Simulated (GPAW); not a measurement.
# Bands by layer and vacuum level of the (110) face of hcp Be (28-atom slab), part 2 of 2

How far below the vacuum do the levels of the (110) face of hcp Be (28-atom slab) lie, and where along the normal do they sit?

GPAW 26.7.0; DFT, PBEsol, PAW datasets of GPAW, plane waves, scalar-relativistic.

So far, work function, upper face (eV): step 2 (relaxing the atoms) 3.98; step 3 (bands by layer) 4.02.

**4. Before relaxation**

The unrelaxed cell shows how much of the result comes from relaxation.

The input, run.py:

```python
import json
import numpy as np
from ase import Atoms
from ase.parallel import paropen
from gpaw import GPAW, PW, FermiDirac, Mixer, MixerDif, setup_paths

setup_paths.insert(0, '.')
atoms = Atoms(['Be', 'Be', 'Be', 'Be', 'Be', 'Be', 'Be', 'Be', 'Be', 'Be', 'Be', 'Be', 'Be', 'Be', 'Be', 'Be', 'Be', 'Be', 'Be', 'Be', 'Be', 'Be', 'Be', 'Be', 'Be', 'Be', 'Be', 'Be'],
              cell=[[3.5842, 0.0, 0.0], [0.0, 3.958256, 0.0], [0.0, 0.0, 28.85445]],
              scaled_positions=[[0.75, 0.333333, 0.757403], [0.25, 0.666667, 0.757403], [0.75, 0.833333, 0.717803], [0.25, 0.166667, 0.717803], [0.75, 0.333333, 0.678202], [0.25, 0.666667, 0.678202], [0.75, 0.833333, 0.638602], [0.25, 0.166667, 0.638602], [0.75, 0.333333, 0.599001], [0.25, 0.666667, 0.599001], [0.75, 0.833333, 0.559401], [0.25, 0.166667, 0.559401], [0.75, 0.333333, 0.5198], [0.25, 0.666667, 0.5198], [0.75, 0.833333, 0.4802], [0.25, 0.166667, 0.4802], [0.75, 0.333333, 0.440599], [0.25, 0.666667, 0.440599], [0.75, 0.833333, 0.400999], [0.25, 0.166667, 0.400999], [0.75, 0.333333, 0.361398], [0.25, 0.666667, 0.361398], [0.75, 0.833333, 0.321798], [0.25, 0.166667, 0.321798], [0.75, 0.333333, 0.282197], [0.25, 0.666667, 0.282197], [0.75, 0.833333, 0.242597], [0.25, 0.166667, 0.242597]],
              pbc=(True, True, True))
params = dict(mode=PW(420),
              xc='PBEsol',
              kpts={'size': (10, 10, 1), 'gamma': True},
              occupations=FermiDirac(0.05),
              nbands=-20,
              maxiter=200,
              txt='gs.txt',
              mixer=Mixer(0.05, 8, 80))
atoms.calc = calc = GPAW(**params)
atoms.get_potential_energy()
ef = calc.get_fermi_level()
nk, ns = len(calc.get_ibz_k_points()), calc.get_number_of_spins()
out = dict(free=atoms.get_potential_energy(force_consistent=True), ef=ef, nel=calc.get_number_of_electrons(), cell=atoms.cell[:], frac=atoms.get_scaled_positions(wrap=False),
           eig=[[calc.get_eigenvalues(k, s) for k in range(nk)] for s in range(ns)], forces=atoms.get_forces(apply_constraint=False))
out['v'] = calc.get_electrostatic_potential().mean(axis=(0, 1))
out['site_potential'] = calc.get_atomic_electrostatic_potentials()
dos = calc.dos(shift_fermi_level=False)
e = ef + np.arange(-30, 12, 0.05)
out['e'], out['dos'] = e - ef, dos.raw_dos(e, width=0.15)
kpts = [[0.5, 0.0, 0.0], [0.45, 0.0, 0.0], [0.4, 0.0, 0.0], [0.35, 0.0, 0.0], ..., [0.5, 0.0625, 0.0]]  # list cut here
bands = calc.fixed_density(kpts=kpts, symmetry='off', txt='bands.txt', convergence={'bands': -5})
out['band_e'] = [[bands.get_eigenvalues(k, s) for k in range(len(kpts))] for s in range(ns)]
bands.write('bands.gpw', mode='all')
with paropen('out.json', 'w') as f:
    json.dump(out, f, default=lambda a: a.tolist())
```

Started as:

```
$ gpaw-setup -f PBEsol Be > setup.log
$ OMP_NUM_THREADS=1 mpirun -n 4 gpaw python run.py > run.log
```

Elapsed: 1.8 min, on 4 MPI ranks of AMD EPYC 9R45, shared host.

This step gave:

```yaml
free_energy: -107.0441 eV
fermi_energy: 2.293 eV
work_function_upper_face: 4.003 eV
work_function_lower_face: 4.003 eV
dos_at_the_fermi_level: 2.222 states/eV/cell
```

A(k,E), total over k along the path and E. Zero: Fermi level.

Ten even steps from '0' (0.2 eV⁻¹) to '9' (10.5 eV⁻¹), each cell a mean:
```
2101632634433331321136121000000016112
1126321352123224212284433443434432821
2486320033123653232652111122222224552
9841111125866786888633322110000011379
4421111124454457545422222334444545544
3211111221224345442000001111111000023
0111124234332345433200000000000000000
0022332332223431344420000000000000000
3333333233343321233342000000000000023
5434443434333223235544300000000000445
2343434343334221233444441000000025332
3444343444441233321144435432123542333
5444444344433122212226553234443235555
3442223443333321000001433432123443443
2114333223333211100000355434544456532
1110233443221111112222244354345444111
1112112322232110010000016535453562111
2111222000002112111112221563546511122
0211122110002221112211012356465322100
2112210000000111211112221247674211222
1221211000000032112211122234843122211
2222000011111002211222212334243321112
```
Columns: k along the path (Å⁻¹) from 0 to 3.34 (not evenly spaced); rows upwards: E (eV) from -7.7 to 3.07.

Peaks of A(k,E) at the labelled points: for each region the eleven nearest the zero at most, each over 6 % of that point's highest, and the highest may be left out; weight and spread sum the levels within three half widths or 0.3 eV, so near peaks share levels. Peaks of the spectral function, the first 40 of 121 rows:

```csv
point,weight on,E (eV),A (1/eV),weight near the peak,rms spread of levels (eV)
X,total,-4.2,4.719,2,0
X,total,-3.44,5.497,4,0.207
X,total,-2.98,8.803,4,0.042
X,total,-2.4,5.378,2,0
X,total,-1.68,7.322,4,0.079
X,total,-1.08,5.02,2,0
X,total,0.46,5.412,4,0.187
X,total,0.82,6.084,4,0.187
X,total,1.34,12.42,8,0.1
X,total,1.46,12.35,8,0.1
X,total,2.72,4.58,2,0
X,top,-6.44,0.996,0.439,0
X,top,-5.38,1.002,0.443,0
X,top,-4.2,1.163,0.508,0
X,top,-2.98,1.984,0.921,0.041
X,top,-2.4,1.449,0.56,0
X,top,-1.66,1.916,1.046,0.079
X,top,-1.08,1.245,0.494,0
X,top,0.46,1.208,0.918,0.187
X,top,0.82,1.409,0.918,0.187
X,top,1.32,2.671,1.607,0.099
X,top,2.72,1.217,0.536,0
X,middle,-4.2,1.782,0.744,0
X,middle,-3.44,3.188,1.82,0.184
X,middle,-2.98,2.636,1.111,0.042
X,middle,-2.4,1.715,0.628,0
X,middle,-1.66,2.524,1.383,0.079
X,middle,-1.08,1.497,0.576,0
X,middle,0.46,1.824,1.449,0.186
X,middle,0.82,2.341,1.449,0.186
X,middle,1.36,4.603,2.962,0.098
X,middle,1.46,4.635,2.962,0.098
X,middle,2.72,1.651,0.726,0
Γ,total,-4.22,3.876,3,0.264
Γ,total,-3.76,6.039,4,0.222
Γ,total,-3.02,5.883,4,0.16
Γ,total,-2.24,6.221,3,0.073
Γ,total,-1.56,5.206,3,0.194
Γ,total,-1.12,3.998,4,0.287
Γ,total,-0.88,4.767,3,0.149
```

The planar mean, electrostatic potential oscillates, so the rows of the table below give means over windows of 1.13 Å about each position, cut where the curve ends. Its maxima inside the range that stand out by 2 % of the span (Å: eV): 7.5: -5.17, 8.8: -5.37, 9.9: -5.43, 11.0: -5.44, 12.2: -5.44, 13.3: -5.44, 14.4: -5.44, 15.6: -5.44, 16.7: -5.44, 17.8: -5.44, 19.0: -5.43, 20.1: -5.37, 21.3: -5.17. Its minima: 7.0: -8.68, 8.1: -9.02, 9.3: -9.25, 10.4: -9.29, 11.5: -9.26, 12.7: -9.25, 13.8: -9.24, 15.0: -9.24, 16.2: -9.25, 17.3: -9.26, 18.4: -9.29, 19.6: -9.25, 20.7: -9.02, 21.8: -8.68.

From the Fermi level. Planar mean, electrostatic potential against z; means over each step:

```csv
z (Å),"planar mean, electrostatic potential (eV)"
0.56,4.00
1.69,4.00
2.82,4.00
3.95,3.98
5.08,3.67
6.21,-0.293
7.34,-6.77
8.47,-7.06
9.60,-7.21
10.73,-7.24
11.86,-7.25
12.99,-7.25
14.12,-7.27
15.25,-7.27
16.38,-7.25
17.52,-7.25
18.64,-7.24
19.77,-7.18
20.90,-6.98
22.04,-5.38
23.16,2.62
24.29,3.91
25.43,4.00
26.55,4.00
27.68,4.00
```

The DOS has structure finer than the step of the table below, so its rows give means over 0.5 eV, whole bins alone (the curve runs from -12.4 to 2.8 eV). Peaks (eV: height): -5.40: 7.29, -4.20: 8.06, -2.90: 9.42, 0.90: 8.71, 2.20: 11.9.

The DOS by E, zero at the Fermi level; means over each step:

```csv
E (eV),DOS (states/eV/cell)
-12.0,0
-11.5,0.0110
-11.0,0.641
-10.5,1.59
-10.0,2.28
-9.5,2.81
-9.0,3.20
-8.5,3.76
-8.0,4.02
-7.5,4.53
-7.0,5.00
-6.5,5.02
-6.0,5.74
-5.5,6.31
-5.0,6.12
-4.5,7.28
-4.0,7.57
-3.5,6.92
-3.0,8.10
-2.5,8.65
-2.0,7.34
-1.5,6.77
-1.0,3.95
-0.5,3.23
0.0,2.34
0.5,3.64
1.0,8.06
1.5,7.70
2.0,10.1
2.5,9.13
```

Levels are drawn here with a half width of 0.15 eV, so heights of A(k,E) don't compare between steps with other widths.

Side by side:

```csv
quantity,this run,base run,difference
"work function, upper face (eV)",4.0034,4.0176,-0.0142
"work function, lower face (eV)",4.0034,4.0176,-0.0142
DOS at the Fermi level (states/eV/cell),2.222,3.156,-0.934
```

**5. Other settings: mixer = [0.2, 10, 100]**

This step: DFT, PBEsol, PAW datasets of GPAW, plane waves, scalar-relativistic; changed: mixer = [0.2, 10, 100] (GPAW 26.7.0).

Some settings are changed to see whether the read-outs move.

The input, run.py:

```python
import json
import numpy as np
from ase import Atoms
from ase.parallel import paropen
from gpaw import GPAW, PW, FermiDirac, Mixer, MixerDif, setup_paths

setup_paths.insert(0, '.')
atoms = Atoms(['Be', 'Be', 'Be', 'Be', 'Be', 'Be', 'Be', 'Be', 'Be', 'Be', 'Be', 'Be', 'Be', 'Be', 'Be', 'Be', 'Be', 'Be', 'Be', 'Be', 'Be', 'Be', 'Be', 'Be', 'Be', 'Be', 'Be', 'Be'],
              cell=[[3.5842, 0.0, 0.0], [0.0, 3.958256, 0.0], [0.0, 0.0, 28.85445]],
              scaled_positions=[[0.75, 0.337977, 0.751902], [0.25, 0.662023, 0.751902], [0.75, 0.840859, 0.71741], [0.25, 0.159141, 0.71741], [0.75, 0.333295, 0.677234], [0.25, 0.666705, 0.677234], [0.75, 0.834968, 0.637513], [0.25, 0.165032, 0.637513], [0.75, 0.333333, 0.599001], [0.25, 0.666667, 0.599001], [0.75, 0.833333, 0.559401], [0.25, 0.166667, 0.559401], [0.75, 0.333333, 0.5198], [0.25, 0.666667, 0.5198], [0.75, 0.833333, 0.4802], [0.25, 0.166667, 0.4802], [0.75, 0.333333, 0.440599], [0.25, 0.666667, 0.440599], [0.75, 0.833333, 0.400999], [0.25, 0.166667, 0.400999], [0.75, 0.334968, 0.362487], [0.25, 0.665032, 0.362487], [0.75, 0.833295, 0.322765], [0.25, 0.166705, 0.322765], [0.75, 0.340859, 0.28259], [0.25, 0.659141, 0.28259], [0.75, 0.837977, 0.248098], [0.25, 0.162023, 0.248098]],
              pbc=(True, True, True))
params = dict(mode=PW(420),
              xc='PBEsol',
              kpts={'size': (10, 10, 1), 'gamma': True},
              occupations=FermiDirac(0.05),
              nbands=-20,
              maxiter=200,
              txt='gs.txt',
              mixer=Mixer(0.2, 10, 100))
atoms.calc = calc = GPAW(**params)
atoms.get_potential_energy()
ef = calc.get_fermi_level()
nk, ns = len(calc.get_ibz_k_points()), calc.get_number_of_spins()
out = dict(free=atoms.get_potential_energy(force_consistent=True), ef=ef, nel=calc.get_number_of_electrons(), cell=atoms.cell[:], frac=atoms.get_scaled_positions(wrap=False),
           eig=[[calc.get_eigenvalues(k, s) for k in range(nk)] for s in range(ns)], forces=atoms.get_forces(apply_constraint=False))
out['v'] = calc.get_electrostatic_potential().mean(axis=(0, 1))
dos = calc.dos(shift_fermi_level=False)
e = ef + np.arange(-30, 12, 0.05)
out['e'], out['dos'] = e - ef, dos.raw_dos(e, width=0.15)
with paropen('out.json', 'w') as f:
    json.dump(out, f, default=lambda a: a.tolist())
```

It took 60 s on 4 MPI ranks; 4 min of CPU time.

This step gave:

```
free energy               : -107.2234 eV
Fermi energy              : 2.252 eV
work function, upper face : 4.017 eV
work function, lower face : 4.017 eV
DOS at the Fermi level    : 3.156 states/eV/cell
```

The DOS has structure finer than the step of the table below, so its rows give means over 0.5 eV, whole bins alone (the curve runs from -12.4 to 2.85 eV). Peaks (eV: height): -5.45: 7.37, -4.05: 8.22, -2.95: 9.12, -2.35: 10.8, -1.65: 8.14, 2.15: 11.0.

The DOS by E, zero at the Fermi level; means over each step:

E (eV), DOS (states/eV/cell) and a bar:
```
    -12.0        0.0 
    -11.5        0.0 
    -11.0        0.8 ##
    -10.5        1.7 #####
    -10.0        2.4 #######
     -9.5        3.0 #########
     -9.0        3.2 ##########
     -8.5        3.9 ############
     -8.0        4.0 ############
     -7.5        4.5 ##############
     -7.0        5.0 ###############
     -6.5        5.1 ################
     -6.0        5.6 #################
     -5.5        6.5 ####################
     -5.0        6.0 ##################
     -4.5        7.3 ######################
     -4.0        7.6 #######################
     -3.5        6.7 ####################
     -3.0        8.0 ########################
     -2.5        8.8 ###########################
     -2.0        7.2 ######################
     -1.5        6.6 ####################
     -1.0        4.1 ############
     -0.5        2.7 ########
      0.0        2.8 #########
      0.5        2.9 #########
      1.0        7.8 ########################
      1.5        8.1 #########################
      2.0        9.9 ##############################
      2.5        9.2 ############################
```

Side by side:

```csv
quantity,this run,base run,difference
"work function, upper face (eV)",4.0174,4.0176,-2.0e-4
"work function, lower face (eV)",4.0174,4.0176,-2.0e-4
```

The work function move by 0.00 eV at most against the base run, and the converged energy is the same to the last digits.

**6. Results**

| Item | Value |
| --- | --- |
| work function | 4.02 eV |
| states held at the top | 0.90 eV at S (44 % on each face) |

The Fermi level of the (110) face of hcp Be (28-atom slab) lies 4.02 eV below the vacuum. 1 level of weight over 0.3 between −3.0 and 2.8 eV at the labelled points keeps to the outer layers (over 36 % in the top region, under 6 % in the middle), as surface states do; it lies at 0.90 eV (S), an empty state that only inverse or two-photon photoemission would see. With the starting positions, the work function stays within 0.02 eV.

[Logs are printed without paths, hosts, clocks, repeated set-up lines and the standing remarks that a program may print on its own settings, such as how far it seeks lower states.]

[Hosts, paths, dates, database ids (printed as entryN), source tags and the programs' standing remarks are cut or masked in the printed files.]

[Maps of the electrostatic potential energy from the unnamed code leave out the sawtooth potential of an applied field or a dipole correction, so their vacuum need not be flat; work functions include it.]
